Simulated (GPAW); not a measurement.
## O K-edge XANES of MnH2O2 (Cm)

Wanted: the O K-edge spectrum of MnH2O2 (Cm), site by site, with its photon-energy scale.

Calculated with GPAW 26.7.0; X-ray absorption from dipole matrix elements to empty bands, plane-wave PAW LDA+U.

Report form: the programs' logs are mostly left out.

**1. The structure**

It takes space group Cm (No. 8, monoclinic). Conventional cell: a = 5.741 Å, b = 3.317 Å, c = 4.626 Å, α = 90.00°, β = 90.11°, γ = 90.00°. Mn has 6 O at 2.19 to 2.20 Å nearest. Nearest to O lie 1 H at 0.97 Å and 3 Mn at 2.19 to 2.20 Å. Nearest to H lie 1 O at 0.97 Å. Nearest to H lie 1 O at 0.97 Å. Farther neighbours and most contacts between anions are not listed.

As a file:

```
Mn O H
1.0
     5.74111    0.00000    0.00000
     2.86189    1.65859    4.62649
     2.86189   -1.65859    4.62649
Mn O H
2 4 4
Direct
  0.90177 0.01113 0.01113
  0.40177 0.51113 0.51113
  0.85029 0.39512 0.39512
  0.35029 0.89512 0.89512
  0.45232 0.12694 0.12694
  0.95232 0.62694 0.62694
  0.95377 0.29057 0.29057
  0.45377 0.79057 0.79057
  0.34724 0.23145 0.23145
  0.84724 0.73145 0.73145
```

**2. The field without a hole**

A plain self-consistent run shows whether there is a gap and which moments survive; both decide the set-up of the core-hole run.

File scf.py:

```python
import numpy as np
from ase import Atoms
from ase.parallel import parprint, paropen
from gpaw import GPAW, PW, FermiDirac, Mixer, MixerDif, setup_paths
from gpaw.test import gen
setup_paths.insert(0, '.')
gen('O', name='nch1s', xcname='LDA', corehole=(1, 0, 0), write_xml=True)
from gpaw.mpi import world
world.barrier()

atoms = Atoms('Mn2O4H4',
    cell=[[5.7411129, 0, 0],
     [2.86188886, 1.65858663, 4.62648823],
     [2.86188886, -1.65858663, 4.62648823]],
    scaled_positions=[[0.90176919, 0.01112863, 0.01112863],
     [0.40176919, 0.51112863, 0.51112863],
     [0.85028912, 0.39511698, 0.39511698],
     [0.35028911, 0.89511699, 0.89511699],
     [0.45232279, 0.12693594, 0.12693594],
     [0.95232279, 0.62693595, 0.62693595],
     [0.95377122, 0.29056627, 0.29056627],
     [0.45377122, 0.79056627, 0.79056627],
     [0.3472355, 0.23145017, 0.23145017],
     [0.8472355, 0.73145017, 0.73145017]],
    magmoms=[4.0, -4.0, 0.0, 0.0, 0.0, 0.0, 0.0, 0.0, 0.0, 0.0],
    pbc=True)
atoms.calc = calc = GPAW(legacy_gpaw=True, mode=PW(500), xc='LDA', setups={'Mn': ':d,3.9', 2: 'nch1s'},
    kpts={'size': (3, 5, 5), 'gamma': True}, occupations=FermiDirac(0.05),
    charge=0, mixer=MixerDif(0.05, 8, 50), maxiter=150,
    convergence={'density': 0.0001}, txt='scf.txt')
energy = atoms.get_potential_energy() + calc.get_reference_energy()
ef = calc.get_fermi_level()
out = dict(energy=energy, fermi=ef, forces=atoms.get_forces().tolist(), magmoms=atoms.get_magnetic_moments().tolist())
parprint(f'all-electron energy {energy:.4f} eV, Fermi level {ef:.4f} eV')
ev = np.array([[calc.get_eigenvalues(k, s) for k in range(len(calc.get_ibz_k_points()))] for s in range(calc.get_number_of_spins())])
out['homo'], out['lumo'], out['counts'] = ev[ev < ef].max(), ev[ev > ef].min(), sorted(set((ev < ef).sum((0, 2)).tolist()))
out['filled'] = (ev[:, 0] < ef).sum(1).tolist()
import json
with paropen('out.json', 'w') as f:
    json.dump(out, f)
```

Run with:

```bash
> OMP_NUM_THREADS=1 mpirun -n 4 gpaw python scf.py
```

The job ended after 38 s (4 MPI ranks of Arm Neoverse V2, shared host; peak memory 0.34 GiB).

The mesh shows a gap of 1.76 eV, so the hole is first treated in a charged cell, without the excited electron.

Site moments (μB): 4.50, -4.50, 0.02, -0.02, -0.02, 0.02, 0.00, 0.00, 0.00, 0.00.

**3. Spectrum without a core hole, O atom 3**

This cheap baseline ignores the attraction of the hole: it shows the absorber's empty states as they are in the ground state. The data set with a hole of occupation 0 only carries the core orbital.

The absorber has 1 H at 0.97 Å and 3 Mn at 2.19 Å (distorted tetrahedral, site symmetry m).

File xas.py:

```python
import numpy as np
from ase import Atoms
from ase.parallel import parprint, paropen
from gpaw import GPAW, PW, FermiDirac, Mixer, MixerDif, setup_paths
from gpaw.test import gen
setup_paths.insert(0, '.')
gen('O', name='nch1s', xcname='LDA', corehole=(1, 0, 0), write_xml=True)
from gpaw.mpi import world
world.barrier()

atoms = Atoms('Mn2O4H4',
    cell=[[5.7411129, 0, 0],
     [2.86188886, 1.65858663, 4.62648823],
     [2.86188886, -1.65858663, 4.62648823]],
    scaled_positions=[[0.90176919, 0.01112863, 0.01112863],
     [0.40176919, 0.51112863, 0.51112863],
     [0.85028912, 0.39511698, 0.39511698],
     [0.35028911, 0.89511699, 0.89511699],
     [0.45232279, 0.12693594, 0.12693594],
     [0.95232279, 0.62693595, 0.62693595],
     [0.95377122, 0.29056627, 0.29056627],
     [0.45377122, 0.79056627, 0.79056627],
     [0.3472355, 0.23145017, 0.23145017],
     [0.8472355, 0.73145017, 0.73145017]],
    magmoms=[4.0, -4.0, 0.0, 0.0, 0.0, 0.0, 0.0, 0.0, 0.0, 0.0],
    pbc=True)
atoms.calc = calc = GPAW(legacy_gpaw=True, mode=PW(500), xc='LDA', setups={'Mn': ':d,3.9', 2: 'nch1s'},
    kpts={'size': (3, 5, 5), 'gamma': True}, occupations=FermiDirac(0.02),
    charge=0, mixer=MixerDif(0.05, 8, 50), maxiter=150,
    convergence={'density': 0.0001}, txt='scf.txt')
energy = atoms.get_potential_energy() + calc.get_reference_energy()
ef = calc.get_fermi_level()
out = dict(energy=energy, fermi=ef, forces=atoms.get_forces().tolist(), magmoms=atoms.get_magnetic_moments().tolist())
parprint(f'all-electron energy {energy:.4f} eV, Fermi level {ef:.4f} eV')
ev = np.array([[calc.get_eigenvalues(k, s) for k in range(len(calc.get_ibz_k_points()))] for s in range(calc.get_number_of_spins())])
out['homo'], out['lumo'], out['counts'] = ev[ev < ef].max(), ev[ev > ef].min(), sorted(set((ev < ef).sum((0, 2)).tolist()))
out['filled'] = (ev[:, 0] < ef).sum(1).tolist()

from ase.units import Ha
from gpaw.xas import dipole_matrix_elements
nb = int(calc.get_number_of_electrons() / 2) + 66
top, nb = nb, nb + 8 + nb // 12
nscf = calc.fixed_density(kpts={'size': (3, 5, 5), 'gamma': True}, nbands=nb,
    convergence={'bands': top, 'eigenstates': 1e-5}, maxiter=60, txt='nscf.txt')
cell = atoms.cell.array
ops = [cell.T @ U.T @ np.linalg.inv(cell.T) for U in nscf.wfs.kd.symmetry.op_scc]
filled = [29, 29]  # bands filled in the ground state, by spin
E = np.arange(-25, 34, 0.1)
fwhm = np.interp(E, [4, 25], [0.9, 3.5])
Y, X, zero, highest = 0, 0, 1e9, 1e9
for spin in range(nscf.get_number_of_spins()):
    wfs = nscf.wfs
    A = dipole_matrix_elements(wfs.setups[2])
    eps = np.zeros((wfs.kd.nibzkpts, nb))
    d = np.zeros((3, A.shape[1], wfs.kd.nibzkpts, nb), complex)
    for kpt in wfs.kpt_u:
        if kpt.s == spin and 2 in kpt.P_ani:
            eps[kpt.k] = kpt.eps_n * Ha
            d[:, :, kpt.k] = (kpt.weight * wfs.nspins / 2) ** 0.5 * np.inner(A, kpt.P_ani[2])
    world.sum(eps)
    world.sum(d)
    T = np.einsum('amkn,bmkn->abkn', d, d.conj()).real
    T = sum(np.einsum('ai,ijkn,bj->abkn', R, T, R) for R in ops) / len(ops)
    empty = np.ones_like(eps, bool) & (np.arange(nb) >= filled[spin])
    zero, highest = min(zero, eps[empty].min()), min(highest, eps[:, top - 1].min())
    lines = [(eps, T, empty)] if spin == 0 else lines + [(eps, T, empty)]
for eps, T, empty in lines:
    f = np.einsum('aakn->akn', T).reshape(3, -1)
    x = eps.ravel() - zero
    w = np.interp(x, E, fwhm) / 2.35482
    g = np.exp(-0.5 * ((E[:, None] - x) / w) ** 2) / (w * (2 * np.pi) ** 0.5)
    Y = Y + (f * empty.ravel()) @ g.T
    X = X + (f * ~empty.ravel()) @ g.T
out.update(E=E.round(2).tolist(), xas=Y.tolist(), xes=X.tolist(), zero=zero, valid=highest - zero, nk=len(eps), nb=nb)
for i in range(0, len(E), 10):
    parprint(f'{E[i]:7.2f}', *(f'{v:10.3e}' for v in Y[:, i]))
import json
with paropen('out.json', 'w') as f:
    json.dump(out, f)
```

Run with:

```bash
> OMP_NUM_THREADS=1 mpirun -n 4 gpaw python xas.py
```

Run time: 87 s. Hardware: 4 MPI ranks; peak memory 0.47 GiB.

The O K spectrum, O atom 3, no core hole (energy from the lowest empty level; intensity scaled to a mean of 1 over the first 20 eV; polarised curves are means over the symmetry-equivalent atoms):

```tsv
E (eV)	isotropic	ε ∥ x	ε ∥ y	ε ∥ z
-2.0	0.00	0.00	0.00	0.00
-1.5	0.00	0.00	0.00	0.00
-1.0	0.00	0.00	0.00	0.00
-0.5	0.00	0.00	0.00	0.00
0.0	0.01	0.00	0.00	0.02
0.5	0.03	0.03	0.02	0.05
1.0	0.12	0.12	0.12	0.12
1.5	0.26	0.23	0.25	0.32
2.0	0.42	0.36	0.37	0.53
2.5	0.66	0.72	0.61	0.63
3.0	1.13	1.41	1.26	0.72
3.5	1.17	1.28	1.41	0.83
4.0	0.97	0.94	1.05	0.91
4.5	1.35	1.32	1.45	1.30
5.0	1.60	1.62	1.58	1.60
5.5	1.65	1.61	1.62	1.71
6.0	1.78	1.77	1.77	1.79
6.5	2.04	1.98	1.88	2.27
7.0	2.31	2.01	1.97	2.95
7.5	2.25	1.82	1.82	3.11
8.0	1.97	1.52	1.57	2.82
8.5	1.67	1.26	1.33	2.42
9.0	1.41	1.08	1.08	2.08
9.5	1.32	1.01	0.94	2.02
10.0	1.35	0.97	0.92	2.16
10.5	1.32	0.91	0.90	2.13
11.0	1.13	0.82	0.82	1.74
11.5	0.90	0.75	0.75	1.21
12.0	0.77	0.77	0.78	0.77
12.5	0.77	0.90	0.91	0.50
13.0	0.81	1.05	1.03	0.36
13.5	0.82	1.10	1.06	0.29
14.0	0.75	0.99	0.98	0.27
14.5	0.63	0.79	0.80	0.29
15.0	0.51	0.59	0.62	0.34
15.5	0.45	0.47	0.48	0.41
16.0	0.45	0.42	0.42	0.50
16.5	0.48	0.43	0.41	0.61
17.0	0.54	0.45	0.43	0.73
17.5	0.60	0.46	0.46	0.87
18.0	0.66	0.47	0.47	1.05
18.5	0.73	0.47	0.48	1.23
19.0	0.79	0.48	0.49	1.40
19.5	0.86	0.51	0.53	1.53
20.0	0.92	0.57	0.58	1.62
20.5	0.98	0.64	0.64	1.66
21.0	1.02	0.72	0.72	1.63
21.5	1.04	0.79	0.79	1.54
22.0	1.03	0.86	0.85	1.39
22.5	1.01	0.92	0.91	1.19
23.0	0.97	0.97	0.96	0.98
23.5	0.94	1.01	1.01	0.79
24.0	0.91	1.03	1.04	0.65
24.5	0.89	1.05	1.07	0.55
25.0	0.88	1.06	1.08	0.50
25.5	0.88	1.07	1.08	0.49
26.0	0.88	1.06	1.07	0.51
26.5	0.88	1.05	1.04	0.54
27.0	0.87	1.02	1.01	0.57
27.5	0.84	0.97	0.95	0.60
28.0	0.80	0.90	0.88	0.62
28.5	0.75	0.82	0.81	0.62
29.0	0.70	0.75	0.74	0.62
29.5	0.67	0.70	0.68	0.62
30.0	0.65	0.66	0.65	0.63
30.5	0.65	0.64	0.64	0.66
31.0	0.67	0.64	0.65	0.70
31.5	0.70	0.65	0.67	0.76
32.0	0.73	0.67	0.70	0.83
```

Main maxima below 24 eV (height): 3.3 eV (1.25), 7.2 eV (2.33), 10.1 eV (1.36), 13.3 eV (0.82) and 21.6 eV (1.04). A K edge sees empty p states; the first features are O p mixed into the empty d states of the Mn neighbours, and the broad ones above probably into the cations' higher empty bands.

The same matrix elements for filled bands give the O K emission of O atom 3 (ground-state approximation; energy from the lowest empty level, largest value 1):

```tsv
E (eV)	emission
-24.00	0.00
-23.25	0.00
-22.50	0.00
-21.75	0.00
-21.00	0.03
-20.25	0.02
-19.50	0.00
-18.75	0.00
-18.00	0.00
-17.25	0.00
-16.50	0.00
-15.75	0.00
-15.00	0.00
-14.25	0.00
-13.50	0.00
-12.75	0.00
-12.00	0.00
-11.25	0.00
-10.50	0.03
-9.75	0.26
-9.00	0.58
-8.25	0.33
-7.50	0.14
-6.75	0.39
-6.00	0.79
-5.25	1.00
-4.50	0.69
-3.75	0.36
-3.00	0.14
-2.25	0.32
-1.50	0.08
-0.75	0.00
0.00	0.00
0.75	0.00
1.50	0.00
2.25	0.00
3.00	0.00
```

Emission maxima: -9.0 eV (0.58), -5.2 eV (1.00) and -2.4 eV (0.32).

**4. Spectrum without a core hole, O atom 5**

The absorber has 1 H at 0.97 Å and 3 Mn at 2.19 Å (distorted tetrahedral, site symmetry m).

xas.py: that of step 3 with these lines changed.

```diff
@@ -26,3 +26,3 @@
     pbc=True)
-atoms.calc = calc = GPAW(legacy_gpaw=True, mode=PW(500), xc='LDA', setups={'Mn': ':d,3.9', 2: 'nch1s'},
+atoms.calc = calc = GPAW(legacy_gpaw=True, mode=PW(500), xc='LDA', setups={'Mn': ':d,3.9', 4: 'nch1s'},
     kpts={'size': (3, 5, 5), 'gamma': True}, occupations=FermiDirac(0.02),
@@ -52,3 +52,3 @@
     wfs = nscf.wfs
-    A = dipole_matrix_elements(wfs.setups[2])
+    A = dipole_matrix_elements(wfs.setups[4])
     eps = np.zeros((wfs.kd.nibzkpts, nb))
@@ -56,5 +56,5 @@
     for kpt in wfs.kpt_u:
-        if kpt.s == spin and 2 in kpt.P_ani:
+        if kpt.s == spin and 4 in kpt.P_ani:
             eps[kpt.k] = kpt.eps_n * Ha
-            d[:, :, kpt.k] = (kpt.weight * wfs.nspins / 2) ** 0.5 * np.inner(A, kpt.P_ani[2])
+            d[:, :, kpt.k] = (kpt.weight * wfs.nspins / 2) ** 0.5 * np.inner(A, kpt.P_ani[4])
     world.sum(eps)
```

Wall time 92 s (4 MPI ranks); peak memory 0.47 GiB.

The O K spectrum, O atom 5, no core hole (energy from the lowest empty level; intensity scaled to a mean of 1 over the first 20 eV; polarised curves are means over the symmetry-equivalent atoms):

```tsv
E (eV)	isotropic	ε ∥ x	ε ∥ y	ε ∥ z
-2.0	0.00	0.00	0.00	0.00
-1.4	0.00	0.00	0.00	0.00
-0.8	0.00	0.00	0.00	0.00
-0.2	0.00	0.00	0.00	0.01
0.4	0.02	0.02	0.01	0.04
1.0	0.12	0.12	0.12	0.12
1.6	0.30	0.25	0.28	0.36
2.2	0.49	0.45	0.43	0.59
2.8	0.94	1.16	0.99	0.67
3.4	1.22	1.38	1.46	0.82
4.0	0.97	0.94	1.05	0.91
4.6	1.44	1.41	1.54	1.37
5.2	1.62	1.62	1.57	1.66
5.8	1.71	1.67	1.73	1.73
6.4	1.98	1.95	1.85	2.14
7.0	2.31	2.02	1.96	2.95
7.6	2.20	1.77	1.76	3.08
8.2	1.85	1.42	1.46	2.67
8.8	1.50	1.14	1.17	2.19
9.4	1.32	1.01	0.96	2.00
10.0	1.35	0.97	0.92	2.16
10.6	1.29	0.89	0.90	2.07
11.2	1.03	0.78	0.79	1.53
11.8	0.81	0.74	0.76	0.93
12.4	0.77	0.87	0.89	0.55
13.0	0.81	1.05	1.03	0.36
13.6	0.81	1.08	1.06	0.28
14.2	0.70	0.91	0.92	0.27
14.8	0.56	0.66	0.69	0.32
15.4	0.46	0.48	0.50	0.40
16.0	0.45	0.42	0.42	0.50
16.6	0.49	0.43	0.41	0.63
17.2	0.56	0.45	0.44	0.78
17.8	0.64	0.46	0.47	0.97
18.4	0.71	0.47	0.48	1.19
19.0	0.79	0.48	0.50	1.40
19.6	0.87	0.52	0.54	1.55
20.2	0.95	0.59	0.61	1.64
20.8	1.01	0.69	0.69	1.65
21.4	1.04	0.78	0.77	1.56
22.0	1.03	0.86	0.85	1.39
22.6	1.00	0.93	0.92	1.15
23.2	0.96	0.98	0.98	0.91
23.8	0.92	1.02	1.03	0.70
24.4	0.89	1.05	1.06	0.56
25.0	0.88	1.07	1.07	0.50
25.6	0.88	1.07	1.07	0.49
26.2	0.88	1.06	1.06	0.52
26.8	0.87	1.03	1.02	0.56
27.4	0.85	0.98	0.96	0.60
28.0	0.80	0.90	0.88	0.62
28.6	0.74	0.81	0.79	0.62
29.2	0.69	0.73	0.71	0.62
29.8	0.65	0.67	0.66	0.62
30.4	0.65	0.64	0.64	0.65
31.0	0.67	0.64	0.65	0.70
31.6	0.70	0.65	0.68	0.78
```

Main maxima below 24 eV (height): 3.3 eV (1.25), 7.2 eV (2.33), 10.1 eV (1.35), 13.3 eV (0.82) and 21.6 eV (1.04). 

The same matrix elements for filled bands give the O K emission of O atom 5 (ground-state approximation; energy from the lowest empty level, largest value 1):

```tsv
E (eV)	emission
-24.00	0.00
-23.25	0.00
-22.50	0.00
-21.75	0.00
-21.00	0.03
-20.25	0.02
-19.50	0.00
-18.75	0.00
-18.00	0.00
-17.25	0.00
-16.50	0.00
-15.75	0.00
-15.00	0.00
-14.25	0.00
-13.50	0.00
-12.75	0.00
-12.00	0.00
-11.25	0.00
-10.50	0.03
-9.75	0.26
-9.00	0.59
-8.25	0.33
-7.50	0.14
-6.75	0.39
-6.00	0.79
-5.25	1.00
-4.50	0.69
-3.75	0.36
-3.00	0.14
-2.25	0.32
-1.50	0.08
-0.75	0.00
0.00	0.00
0.75	0.00
1.50	0.00
2.25	0.00
3.00	0.00
```

Emission maxima: -9.0 eV (0.59), -5.2 eV (1.00) and -2.4 eV (0.32).

**5. Reference energy of the supercell**

The photon energy needs a difference of total energies, so the cell and mesh of the coming hole run are first run without a hole.

File scf.py:

```python
import numpy as np
from ase import Atoms
from ase.parallel import parprint, paropen
from gpaw import GPAW, PW, FermiDirac, Mixer, MixerDif, setup_paths
from gpaw.test import gen
setup_paths.insert(0, '.')
gen('O', name='nch1s', xcname='LDA', corehole=(1, 0, 0), write_xml=True)
from gpaw.mpi import world
world.barrier()

atoms = Atoms('Mn4O8H8',
    cell=[[-2.86188886, -1.65858663, -4.62648823],
     [-2.87922404, 1.65858663, 4.62648823],
     [0, 6.63434651, 0]],
    scaled_positions=[[0.07597355, 0.09823081, 0.99443569],
     [0.07597355, 0.09823081, 0.49443569],
     [0.57597355, 0.59823081, 0.74443569],
     [0.57597355, 0.59823081, 0.24443569],
     [0.35947691, 0.14971088, 0.80244151],
     [0.35947691, 0.14971088, 0.30244151],
     [0.85947692, 0.64971088, 0.55244151],
     [0.85947692, 0.64971088, 0.05244151],
     [0.29380533, 0.54767721, 0.93653203],
     [0.29380533, 0.54767721, 0.43653203],
     [0.79380533, 0.04767721, 0.68653203],
     [0.79380533, 0.04767721, 0.18653203],
     [0.46509624, 0.04622878, 0.85471686],
     [0.46509624, 0.04622878, 0.35471686],
     [0.96509624, 0.54622878, 0.60471686],
     [0.96509624, 0.54622878, 0.10471687],
     [0.18986416, 0.6527645, 0.88427491],
     [0.18986416, 0.6527645, 0.38427491],
     [0.68986416, 0.1527645, 0.63427491],
     [0.68986416, 0.1527645, 0.13427491]],
    magmoms=[4.0, 4.0, -4.0, -4.0, 0.0, 0.0, 0.0, 0.0, 0.0, 0.0, 0.0, 0.0, 0.0, 0.0, 0.0, 0.0, 0.0, 0.0, 0.0, 0.0],
    pbc=True)
atoms.calc = calc = GPAW(legacy_gpaw=True, mode=PW(500), xc='LDA', setups={'Mn': ':d,3.9', 4: 'nch1s'},
    kpts={'size': (3, 3, 2), 'gamma': True}, occupations=FermiDirac(0.02),
    charge=0, mixer=MixerDif(0.05, 8, 50), maxiter=150,
    convergence={'density': 0.0001}, txt='scf.txt')
energy = atoms.get_potential_energy() + calc.get_reference_energy()
ef = calc.get_fermi_level()
out = dict(energy=energy, fermi=ef, forces=atoms.get_forces().tolist(), magmoms=atoms.get_magnetic_moments().tolist())
parprint(f'all-electron energy {energy:.4f} eV, Fermi level {ef:.4f} eV')
ev = np.array([[calc.get_eigenvalues(k, s) for k in range(len(calc.get_ibz_k_points()))] for s in range(calc.get_number_of_spins())])
out['homo'], out['lumo'], out['counts'] = ev[ev < ef].max(), ev[ev > ef].min(), sorted(set((ev < ef).sum((0, 2)).tolist()))
out['filled'] = (ev[:, 0] < ef).sum(1).tolist()
import json
with paropen('out.json', 'w') as f:
    json.dump(out, f)
```

Run with:

```bash
> OMP_NUM_THREADS=1 mpirun -n 4 gpaw python scf.py
```

Run time: 60 s. Hardware: 4 MPI ranks; peak memory 0.33 GiB.

Reference energy: -142276.153 eV with the cores included.

(Continued in part 2 of 2.)

[Logs are printed without paths, hosts, clocks, repeated set-up lines and the standing remarks that a program may print on its own settings, such as how far it seeks lower states.]

[Hosts, paths, dates, database ids (printed as entryN), source tags and the programs' standing remarks are cut or masked in the printed files.]

[Lists of maxima count a maximum above −3 eV only where it reaches 4 % of the highest in the window and stands out from its surroundings by 2 % of it (1.5 % where it reaches 55 %); shoulders and weaker maxima are passed over, and of the rest the first, up to two pre-edge ones and the few strongest are named.]
